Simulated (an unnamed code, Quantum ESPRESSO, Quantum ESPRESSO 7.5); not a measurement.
# The work function of Cr(110), 5 layers, level by level

Wanted: work functions and the surface dipole of Cr(110), 5 layers at several levels, with their cost.

Calculated with Quantum ESPRESSO 7.5; plane-wave DFT, PBE, GBRV ultrasoft pseudopotentials (geometry and cross-check by the unnamed code with PAW datasets; geometry under PBE).

The experiments to compare with:

For Cr (polycrystalline sample, no single face), “Anisotropic work function of elemental crystals” (2019, arxiv:1902.07811) quotes earlier work: work function, loosely compared (polycrystalline sample, no single face) 4.5 eV.

**1. The structure**

The cell holds 5 atoms: 5 Cr. Cell: a = 2.494 Å, b = 2.494 Å, c = 24.146 Å, α = 90.0°, β = 90.0°, γ = 70.5°. It derives from Cr. Vacuum lies along c.

This run has no spin polarisation, although Cr can carry a moment. A spin-polarised state was not tried and may lie lower.

**2. Relaxation with the unnamed code**

A relaxation in the unnamed code fixes the structure of this slab for the runs on it.

input.yaml reads:

```yaml
crystal:
  lattice:
    - [2.0364675298, -1.44, 0.0]
    - [2.0364675298, 1.44, 0.0]
    - [0.0, 0.0, 24.1458701193]
  atoms:
    - { symbol: Cr, position: [0.0, 0.0, 0.3313195988] }
    - { symbol: Cr, position: [0.5, 0.5, 0.4156597994] }
    - { symbol: Cr, position: [0.0, 0.0, 0.5] }
    - { symbol: Cr, position: [0.5, 0.5, 0.5843402006] }
    - { symbol: Cr, position: [0.0, 0.0, 0.6686804012] }
kpoints:
  mp_grid: { grid: [12, 12, 1] }
hamiltonian:
  xc: pbe
scf:
  occupations: { method: fermi_dirac, width: 0.1 }
  convergence: { dr2_threshold: 1.0e-08 }
efield:
  axis: 3
  dipole_correction: true
  ramp_position: 0.97
  ramp_width: 0.04
relax:
  f_tol: 0.01
  constraints: [{ sites: [2] }]
output:
  write_potential: true
  write_density: true
  volumetric_format: npy
```

Run with:

```sh
$ dft run input.yaml --threads 4 --pin off --max-ram 8192MiB --backend cpu --events-out ev --progress --plain --runs-dir out
```

Numbers of over 12 decimals in the logs are rounded to 6 here.

Output:

```text
Engine: dft, aarch64-unknown-linux-gnu
Pseudopotentials: kind: paw
Pseudopotential: Cr, paw, valence charge 14, recommended cutoff 420 eV (normal), Cr.paw
Functional definition: PBE
  parameter kappa = 0.804
  parameter beta = 0.066725
  exchange = pbe_x(kappa = kappa, mu = beta*pi^2/3)
  correlation = pbe_c(beta = beta)
Crystal: 5 atoms, lattice volume = 141.616 Å³
Basis set: ecut = 420 eV, 2767 PW (Γ), exchange–correlation on 36×36×324 points (8 copies of the dense FFT grid, shifted against one another)
Bands: 42, of which v1, the nominal top of the filled ones, is band 35 counted from 1 (34 counted from 0)
Symmetry: 4 space group operations
k-points: 43 of 144
Non-local potential: Cr, projectors of the file, l = 0: 3, l = 1: 2, l = 2: 3, l = 3: 1
PAW form: soft (Blöchl's): semilocal exchange-correlation on the pseudo side does not see the compensation charge
PAW one-centre angular grid: Cr, 590 points (default); XC on 64 Gauss nodes
Initial density: superposition of atomic densities (neutral atoms: chi_scale 0, normalization atom), corrected by the library's trained network
Initial wavefunctions: pseudopotential atomic-orbital guess
Functional: x = pbe(κ = 0.804, μ = 0.219515), c = pbe(β = 0.066725)
SCF iter   1: F=—  HF=-16886.273848 eV  |F-HF|=—  |Δ(HF+E_count)|=         —  Δρ=7.23e-3  dr2=8.40e-1  ethr=1.77e-3  p=-0.000 e·Å  D=-5.47e-4 V/Å  ΔV_dip=0.01 eV  dr2_dipole=7.81e-4  V_vac-E_F(+/−)=4.38/4.37 eV  ⟨swp⟩=8.0  Hψ=16832  notcnv=0
efield: sawtooth ramp at fractional position 0.9700 (set: `efield.ramp_position`, or a place that a band, a saddle search or an elastic batch's reference lends), width 0.0400; the density the first Hamiltonian is built on has a dipole p = -0.000 e·Å; the dipole correction subtracts the counter field D = -5.47e-4 V/Å, which shifts the + side's vacuum level by +0.01 eV against the − side's; the planar-averaged density in the ramp window peaks in size at 4.6e-5 e/Å³
automatic band count: the SCF goes on with 49 bands, as 42 were too few: the levels above may hold too much charge
preconditioner: auto → LDOS  [metal: Δε(μ)=0.011 eV  Ē_g=3.863 eV  σ=0.100 eV  W_gap=0.03  n_scr=18 (ndim 8)  ℏωp=17.1 eV  f_vac=0.517  D(μ)=5.08/eV (n_scr^D=18)  β→1.0]
SCF iter   2: F=—  HF=-16886.264231 eV  |F-HF|=—  |Δ(HF+E_count)|=   9.62e-3  Δρ=3.16e-3  dr2=6.47e-2  ethr=1.20e-3  p=-0.000 e·Å  D=-3.46e-5 V/Å  ΔV_dip=0.00 eV  dr2_dipole=3.52e-6  V_vac-E_F(+/−)=4.80/4.80 eV  ⟨swp⟩=1.8  Hψ=2642  notcnv=0
SCF iter   3: F=—  HF=-16886.262965 eV  |F-HF|=—  |Δ(HF+E_count)|=   1.27e-3  Δρ=2.77e-3  dr2=1.22e-2  ethr=9.24e-5  p=-0.000 e·Å  D=-4.26e-5 V/Å  ΔV_dip=0.00 eV  dr2_dipole=3.34e-6  V_vac-E_F(+/−)=4.79/4.79 eV  ⟨swp⟩=2.2  Hψ=3360  notcnv=0
SCF iter   4: F=—  HF=-16886.261406 eV  |F-HF|=—  |Δ(HF+E_count)|=   1.56e-3  Δρ=4.90e-4  dr2=6.22e-4  ethr=1.74e-5  p=-0.000 e·Å  D=-3.66e-5 V/Å  ΔV_dip=0.00 eV  dr2_dipole=2.95e-6  V_vac-E_F(+/−)=4.81/4.81 eV  ⟨swp⟩=2.4  Hψ=2886  notcnv=0
SCF iter   5: F=—  HF=-16886.261433 eV  |F-HF|=—  |Δ(HF+E_count)|=   2.64e-5  Δρ=3.81e-4  dr2=2.30e-4  ethr=8.88e-7  p=-0.000 e·Å  D=-8.36e-6 V/Å  ΔV_dip=0.00 eV  dr2_dipole=8.28e-9  V_vac-E_F(+/−)=4.86/4.86 eV  ⟨swp⟩=2.8  Hψ=3461  notcnv=0
SCF iter   6: F=—  HF=-16886.261401 eV  |F-HF|=—  |Δ(HF+E_count)|=   3.15e-5  Δρ=1.06e-4  dr2=1.97e-5  ethr=3.29e-7  p=-0.000 e·Å  D=-1.81e-6 V/Å  ΔV_dip=0.00 eV  dr2_dipole=5.50e-8  V_vac-E_F(+/−)=4.87/4.87 eV  ⟨swp⟩=2.1  Hψ=2815  notcnv=0
SCF iter   7: F=—  HF=-16886.261333 eV  |F-HF|=—  |Δ(HF+E_count)|=   6.84e-5  Δρ=4.52e-5  dr2=4.08e-6  ethr=2.82e-8  p=-0.000 e·Å  D=-9.94e-7 V/Å  ΔV_dip=0.00 eV  dr2_dipole=1.64e-8  V_vac-E_F(+/−)=4.87/4.87 eV  ⟨swp⟩=2.2  Hψ=2837  notcnv=0
SCF iter   8: F=—  HF=-16886.261322 eV  |F-HF|=—  |Δ(HF+E_count)|=   1.03e-5  Δρ=1.29e-5  dr2=3.61e-7  ethr=5.83e-9  p=-0.000 e·Å  D=-6.91e-7 V/Å  ΔV_dip=0.00 eV  dr2_dipole=4.36e-10  V_vac-E_F(+/−)=4.88/4.88 eV  ⟨swp⟩=2.2  Hψ=2803  notcnv=0
SCF iter   9: F=—  HF=-16886.261323 eV  |F-HF|=—  |Δ(HF+E_count)|=   1.56e-7  Δρ=4.15e-6  dr2=2.58e-8  ethr=5.16e-10  p=-0.000 e·Å  D=-6.26e-7 V/Å  ΔV_dip=0.00 eV  dr2_dipole=4.01e-11  V_vac-E_F(+/−)=4.88/4.88 eV  ⟨swp⟩=2.7  Hψ=3224  notcnv=0
SCF iter  10: F=-16886.261323 eV  HF=-16886.261323 eV  |F-HF|=2.40e-9  |Δ(HF+E_count)|=   3.52e-8  Δρ=1.68e-6  dr2=3.57e-9  ethr=1.43e-11  p=-0.000 e·Å  D=-4.59e-7 V/Å  ΔV_dip=0.00 eV  dr2_dipole=9.37e-12  V_vac-E_F(+/−)=4.88/4.88 eV  ⟨swp⟩=9.9  Hψ=12995  notcnv=0
SCF 1 converged in 10 iterations: F = -16886.261323 eV  dr2 = 3.57e-9
  greatest PAW one-centre occupation: 1.000 electrons in one spin orbital (limit 2), on the Cr atom at site 1 (counted from 0), in its partial waves of l = 0
relax step   1: F+E_penalty+E_count = -16886.26132263 eV  Δ(F+E_penalty+E_count) = +0.000e0 eV  max|allowed force component| = 7.293e-1 eV/Å  Δτ_max = 0.0000 Å  (10 SCF iters, accepted)
Bands: 49, of which v1, the nominal top of the filled ones, is band 35 counted from 1 (34 counted from 0)
Initial density: handed on by an earlier stage of this run
Initial wavefunctions: those handed on with the density
SCF iter   1: F=—  HF=-16886.428659 eV  |F-HF|=—  |Δ(HF+E_count)|=         —  Δρ=2.12e-2  dr2=2.32e0  ethr=3.10e-3  p=0.000 e·Å  D=5.80e-6 V/Å  ΔV_dip=-0.00 eV  dr2_dipole=4.12e-8  V_vac-E_F(+/−)=4.89/4.89 eV  ⟨swp⟩=4.7  Hψ=5466  notcnv=0
efield: sawtooth ramp at fractional position 0.9700 (set: `efield.ramp_position`, or a place that a band, a saddle search or an elastic batch's reference lends), width 0.0400; the density the first Hamiltonian is built on has a dipole p = 0.000 e·Å; the dipole correction subtracts the counter field D = 5.80e-6 V/Å, which shifts the + side's vacuum level by -0.00 eV against the − side's; the planar-averaged density in the ramp window peaks in size at 4.9e-6 e/Å³
preconditioner: auto → LDOS  [metal: Δε(μ)=0.035 eV  Ē_g=3.982 eV  σ=0.100 eV  W_gap=0.09  n_scr=18 (ndim 8)  ℏωp=17.1 eV  f_vac=0.526  D(μ)=4.95/eV (n_scr^D=18)  β→1.0]
SCF iter   2: F=—  HF=-16886.384490 eV  |F-HF|=—  |Δ(HF+E_count)|=   4.42e-2  Δρ=1.33e-2  dr2=3.28e-1  ethr=3.10e-3  p=0.000 e·Å  D=1.63e-4 V/Å  ΔV_dip=-0.00 eV  dr2_dipole=1.89e-4  V_vac-E_F(+/−)=4.85/4.86 eV  ⟨swp⟩=2.0  Hψ=2851  notcnv=0
SCF iter   3: F=—  HF=-16886.365042 eV  |F-HF|=—  |Δ(HF+E_count)|=   1.94e-2  Δρ=8.05e-3  dr2=9.57e-2  ethr=4.68e-4  p=0.000 e·Å  D=7.53e-5 V/Å  ΔV_dip=-0.00 eV  dr2_dipole=2.39e-5  V_vac-E_F(+/−)=4.77/4.77 eV  ⟨swp⟩=2.0  Hψ=3317  notcnv=0  defer=1
[...]
SCF iter   6: F=—  HF=-16886.377232 eV  |F-HF|=—  |Δ(HF+E_count)|=   3.92e-5  Δρ=1.99e-4  dr2=5.06e-5  ethr=1.73e-7  p=0.000 e·Å  D=2.98e-5 V/Å  ΔV_dip=-0.00 eV  dr2_dipole=3.06e-7  V_vac-E_F(+/−)=4.73/4.73 eV  ⟨swp⟩=3.2  Hψ=3714  notcnv=0
SCF iter   7: F=—  HF=-16886.377173 eV  |F-HF|=—  |Δ(HF+E_count)|=   5.96e-5  Δρ=6.30e-5  dr2=6.52e-6  ethr=7.23e-8  p=0.000 e·Å  D=1.72e-5 V/Å  ΔV_dip=-0.00 eV  dr2_dipole=1.26e-8  V_vac-E_F(+/−)=4.73/4.73 eV  ⟨swp⟩=2.3  Hψ=2944  notcnv=0
SCF iter   8: F=—  HF=-16886.377164 eV  |F-HF|=—  |Δ(HF+E_count)|=   8.34e-6  Δρ=1.81e-5  dr2=1.11e-6  ethr=9.31e-9  p=0.000 e·Å  D=1.15e-5 V/Å  ΔV_dip=-0.00 eV  dr2_dipole=2.75e-8  V_vac-E_F(+/−)=4.73/4.73 eV  ⟨swp⟩=2.3  Hψ=3327  notcnv=0
SCF iter   9: F=—  HF=-16886.377165 eV  |F-HF|=—  |Δ(HF+E_count)|=   3.25e-7  Δρ=1.60e-5  dr2=3.55e-7  ethr=1.59e-9  p=0.000 e·Å  D=9.43e-6 V/Å  ΔV_dip=-0.00 eV  dr2_dipole=8.13e-10  V_vac-E_F(+/−)=4.73/4.73 eV  ⟨swp⟩=2.3  Hψ=3167  notcnv=0
SCF iter  10: F=—  HF=-16886.377164 eV  |F-HF|=—  |Δ(HF+E_count)|=   3.50e-8  Δρ=3.09e-6  dr2=1.42e-8  ethr=5.08e-10  p=0.000 e·Å  D=8.67e-6 V/Å  ΔV_dip=-0.00 eV  dr2_dipole=1.62e-10  V_vac-E_F(+/−)=4.73/4.73 eV  ⟨swp⟩=2.3  Hψ=2875  notcnv=0
SCF iter  11: F=—  HF=-16886.377164 eV  |F-HF|=—  |Δ(HF+E_count)|=   4.09e-9  Δρ=2.21e-6  dr2=1.02e-8  ethr=1.43e-11  p=0.000 e·Å  D=8.38e-6 V/Å  ΔV_dip=-0.00 eV  dr2_dipole=2.58e-11  V_vac-E_F(+/−)=4.73/4.73 eV  ⟨swp⟩=10.0  Hψ=12833  notcnv=0
SCF iter  12: F=-16886.377164 eV  HF=-16886.377164 eV  |F-HF|=5.28e-10  |Δ(HF+E_count)|=  6.88e-10  Δρ=9.98e-7  dr2=2.71e-9  ethr=1.43e-11  p=0.000 e·Å  D=8.25e-6 V/Å  ΔV_dip=-0.00 eV  dr2_dipole=1.02e-11  V_vac-E_F(+/−)=4.73/4.73 eV  ⟨swp⟩=8.5  Hψ=10572  notcnv=0
SCF 3 converged in 12 iterations: F = -16886.377164 eV  dr2 = 2.71e-9
relax step   3: F+E_penalty+E_count = -16886.37716448 eV  Δ(F+E_penalty+E_count) = -2.255e-2 eV  max|allowed force component| = 3.234e-2 eV/Å  Δτ_max = 0.0641 Å  (12 SCF iters, accepted)
[...]
relax step   4: F+E_penalty+E_count = -16886.37726822 eV  Δ(F+E_penalty+E_count) = -1.037e-4 eV  max|allowed force component| = 1.387e-2 eV/Å  Δτ_max = 0.0036 Å  (8 SCF iters, accepted)
SCF iter   1: F=—  HF=-16886.377373 eV  |F-HF|=—  |Δ(HF+E_count)|=         —  Δρ=2.64e-4  dr2=2.59e-4  ethr=1.98e-6  p=0.000 e·Å  D=7.69e-6 V/Å  ΔV_dip=-0.00 eV  dr2_dipole=1.39e-9  V_vac-E_F(+/−)=4.73/4.73 eV  ⟨swp⟩=2.0  Hψ=3227  notcnv=0  defer=1
efield: sawtooth ramp at fractional position 0.9700 (set: `efield.ramp_position`, or a place that a band, a saddle search or an elastic batch's reference lends), width 0.0400; the density the first Hamiltonian is built on has a dipole p = 0.000 e·Å; the dipole correction subtracts the counter field D = 7.69e-6 V/Å, which shifts the + side's vacuum level by -0.00 eV against the − side's; the planar-averaged density in the ramp window peaks in size at 1.4e-5 e/Å³
preconditioner: auto → LDOS  [metal: Δε(μ)=0.012 eV  Ē_g=4.036 eV  σ=0.100 eV  W_gap=0.03  n_scr=18 (ndim 8)  ℏωp=17.1 eV  f_vac=0.528  D(μ)=4.68/eV (n_scr^D=18)  β→1.0]
SCF iter   2: F=—  HF=-16886.377362 eV  |F-HF|=—  |Δ(HF+E_count)|=   1.03e-5  Δρ=1.83e-4  dr2=9.87e-5  ethr=3.70e-7  p=0.000 e·Å  D=1.08e-5 V/Å  ΔV_dip=-0.00 eV  dr2_dipole=8.16e-8  V_vac-E_F(+/−)=4.73/4.73 eV  ⟨swp⟩=1.3  Hψ=2462  notcnv=0  defer=1
SCF iter   3: F=—  HF=-16886.377309 eV  |F-HF|=—  |Δ(HF+E_count)|=   5.32e-5  Δρ=5.60e-5  dr2=5.59e-6  ethr=1.41e-7  p=0.000 e·Å  D=9.49e-6 V/Å  ΔV_dip=-0.00 eV  dr2_dipole=2.10e-8  V_vac-E_F(+/−)=4.73/4.73 eV  ⟨swp⟩=2.0  Hψ=2525  notcnv=0  defer=1
SCF iter   4: F=—  HF=-16886.377287 eV  |F-HF|=—  |Δ(HF+E_count)|=   2.22e-5  Δρ=1.19e-5  dr2=2.32e-7  ethr=7.99e-9  p=0.000 e·Å  D=8.86e-6 V/Å  ΔV_dip=-0.00 eV  dr2_dipole=6.64e-9  V_vac-E_F(+/−)=4.73/4.73 eV  ⟨swp⟩=2.3  Hψ=2880  notcnv=0  defer=1
SCF iter   5: F=—  HF=-16886.377287 eV  |F-HF|=—  |Δ(HF+E_count)|=   1.11e-9  Δρ=4.06e-6  dr2=3.23e-8  ethr=3.31e-10  p=0.000 e·Å  D=8.42e-6 V/Å  ΔV_dip=-0.00 eV  dr2_dipole=1.80e-9  V_vac-E_F(+/−)=4.73/4.73 eV  ⟨swp⟩=3.3  Hψ=3689  notcnv=0  defer=1
SCF iter   6: F=-16886.377287 eV  HF=-16886.377287 eV  |F-HF|=7.28e-12  |Δ(HF+E_count)|=   1.80e-8  Δρ=1.56e-6  dr2=6.06e-9  ethr=1.43e-11  p=0.000 e·Å  D=8.02e-6 V/Å  ΔV_dip=-0.00 eV  dr2_dipole=1.64e-10  V_vac-E_F(+/−)=4.73/4.73 eV  ⟨swp⟩=9.8  Hψ=12629  notcnv=0
SCF 5 converged in 6 iterations: F = -16886.377287 eV  dr2 = 6.06e-9
relax step   5: F+E_penalty+E_count = -16886.37728701 eV  Δ(F+E_penalty+E_count) = -1.879e-5 eV  max|allowed force component| = 2.609e-4 eV/Å  Δτ_max = 0.0009 Å  (6 SCF iters, accepted)
NSCF: frozen V_eff on 43 k-points
the band table was solved once a step of the walk had ended and its energy, with any forces and stress, was formed, with the checks that follow a solve (9017 applications of the Hamiltonian). They found nothing against the state; the energy, forces and stress were not computed again (output.eigenvalues in the input reference)
WARN: The output density's exchange-correlation potential varies sharply where the density is thin. Do not read a vacuum level from v_tot or v_xc, or from such a field of the output density. On a cell that repeats whose density bears no net charge and no dipole along the vacuum's axis use v_es (v_loc + v_h of the components); under efield.dipole_correction with no amplitude use v_es + v_field, which holds any externa [...]
SCF converged after 6 iterations
Free energy (F): -16886.377287 eV
Harris-Foulkes:  -16886.377287 eV  (|F-HF|=7.28e-12)
Internal energy: -16886.218172 eV  (E = F + TS)
E sigma→0 (E₀):  -16886.297729 eV
Entropy (-TS):   -0.159115 eV (-31.823 meV/atom)
Fermi energy:    5.250621 eV
Dipole field:    D = -0.000012 V/Å  (p = -0.000010 e·Å, saw-weighted, corrected)
Work function:   Φ+ = 4.7310 eV   Φ− = 4.7307 eV
Levels:          The Fermi level and band energies are counted from a zero that moves with the ramp; work functions are not
--- Per-component energies (eV) ---
  E_band       = -1707.029667
  E_kinetic    = 1714.317068
  E_local      = -114881.930070  (includes V_loc(G=0)·N_el)
  E_nonlocal   = 395.461062
  E_hartree    = 56577.331913
  E_xc         = -697.721425
  E_vxc        = -889.947902  (∫ρ·V_xc dr)
  E_paw        = -5975.992078  (= ΣΔE_a)
  E_vpaw       = -1199.573262  (= ΣTr[D̂ρ^β])
  E_aug_tail   = 0.001793  (compensation charges beyond the density's cutoff)
  E_efield     = 0.000000  (sawtooth field / dipole correction)
  E_vefield    = 0.000210  (∫n·V_field dr)
  E_ewald      = 45982.313566
  E_smearing   = -0.159115  (= −TS)
  E_closure    = -0.000000  (closes the sum)
  Σ components = -16886.377287   (vs F -16886.377287, Δ=0.00e0)
--- Forces (eV/Å), atoms counted from 1 ---
  atom   1  Cr     0.00000000     0.00000000     0.00013300
  atom   2  Cr     0.00000000     0.00000000     0.00026093
  atom   3  Cr     0.00000000     0.00000000     0.00000641
  atom   4  Cr     0.00000000     0.00000000    -0.00026019
  atom   5  Cr     0.00000000     0.00000000    -0.00013411
  max |Σ_I F_I| component: 6.04e-6 eV/Å
--- Band table (eV; the first three rows and the last of 43) ---
  k-point 0: bands = [... 31 lower, 4.3661, 4.4222, 4.4366, 4.4711, 4.9227, 5.5579, 6.0408, 6.1069, ... 10 higher]
  k-point 1: bands = [... 31 lower, 4.2162, 4.3622, 4.5743, 4.6754, 5.0844, 5.2598, 5.6364, 6.0172, ... 10 higher]
  k-point 2: bands = [... 31 lower, 4.1509, 4.1829, 4.5497, 4.7612, 5.0204, 5.1542, 5.6475, 5.9601, ... 10 higher]
  k-point 42: bands = [... 31 lower, 4.9446, 5.7873, 5.8538, 6.0086, 6.4373, 6.4835, 6.5859, 7.1685, ... 10 higher]
--- Relaxed structure (5 steps of the walk, 5 accepted, 0 SCFs on fresh bases) ---
  F+E_penalty+E_count = -16886.37728701 eV   max|allowed force component| = 2.609e-4 eV/Å
  atoms:
    - { symbol: Cr, position: [0.0, 0.0, 0.338208] }
    - { symbol: Cr, position: [0.5, 0.5, 0.416767] }
    - { symbol: Cr, position: [0.0, 0.0, 0.5] }
    - { symbol: Cr, position: [0.5, 0.5, 0.583233] }
    - { symbol: Cr, position: [0.0, 0.0, 0.661793] }
```

Elapsed: 34 s, on 4 threads of Arm Neoverse V2, shared host; peak memory 0.56 GiB.

Step by step:

| step | energy less that of the first step (eV) | largest force component (eV/Å) |
| --- | --- | --- |
| 1 | 0.0000 | 0.7293 |
| 2 | -0.0933 | 0.3525 |
| 3 | -0.1158 | 0.0323 |
| 4 | -0.1159 | 0.0139 |
| 5 | -0.1160 | 0.0003 |

Forces are held to the 4 operations that the run works with; a distortion that breaks them can't arise in this run.

The atoms that moved most (Å):

```
atom     dx     dy      dz  length
 Cr1  0.000  0.000   0.166   0.166
 Cr5  0.000  0.000  -0.166   0.166
 Cr2  0.000  0.000   0.027   0.027
 Cr4  0.000  0.000  -0.027   0.027
```

Final coordinates:

```xyz
5
Lattice="2.0365 -1.4400 0.0000 2.0365 1.4400 0.0000 0.0000 0.0000 24.1459" Properties=species:S:1:pos:R:3
Cr    0.0000    0.0000    8.1663
Cr    2.0365    0.0000   10.0632
Cr    0.0000    0.0000   12.0729
Cr    2.0365    0.0000   14.0827
Cr    0.0000    0.0000   15.9796
```

The relaxation lowers the energy by 23 meV an atom. Held were the atoms numbered 3; the forces quoted are those on the free ones.

Numbers from this step:

- free energy: -16886.3773 eV
- energy at zero smearing: -16886.2977 eV
- smearing term TS: 0.1591 eV
- Fermi energy: 5.251 eV
- symmetry operations: 4
- work function of the upper face: 4.731 eV
- work function of the lower face: 4.731 eV
- dipole along the normal: -9.74e-6 e·Å

(Part 1 of 6 ends here.)

[Logs are printed without paths, hosts, clocks, repeated set-up lines and the standing remarks that a program may print on its own settings, such as how far it seeks lower states.]

[Hosts, paths, dates, database ids (printed as entryN), source tags and the programs' standing remarks are cut or masked in the printed files.]

[Maps of the electrostatic potential energy from the unnamed code leave out the sawtooth potential of an applied field or a dipole correction, so their vacuum need not be flat; planar profiles and work functions include it.]
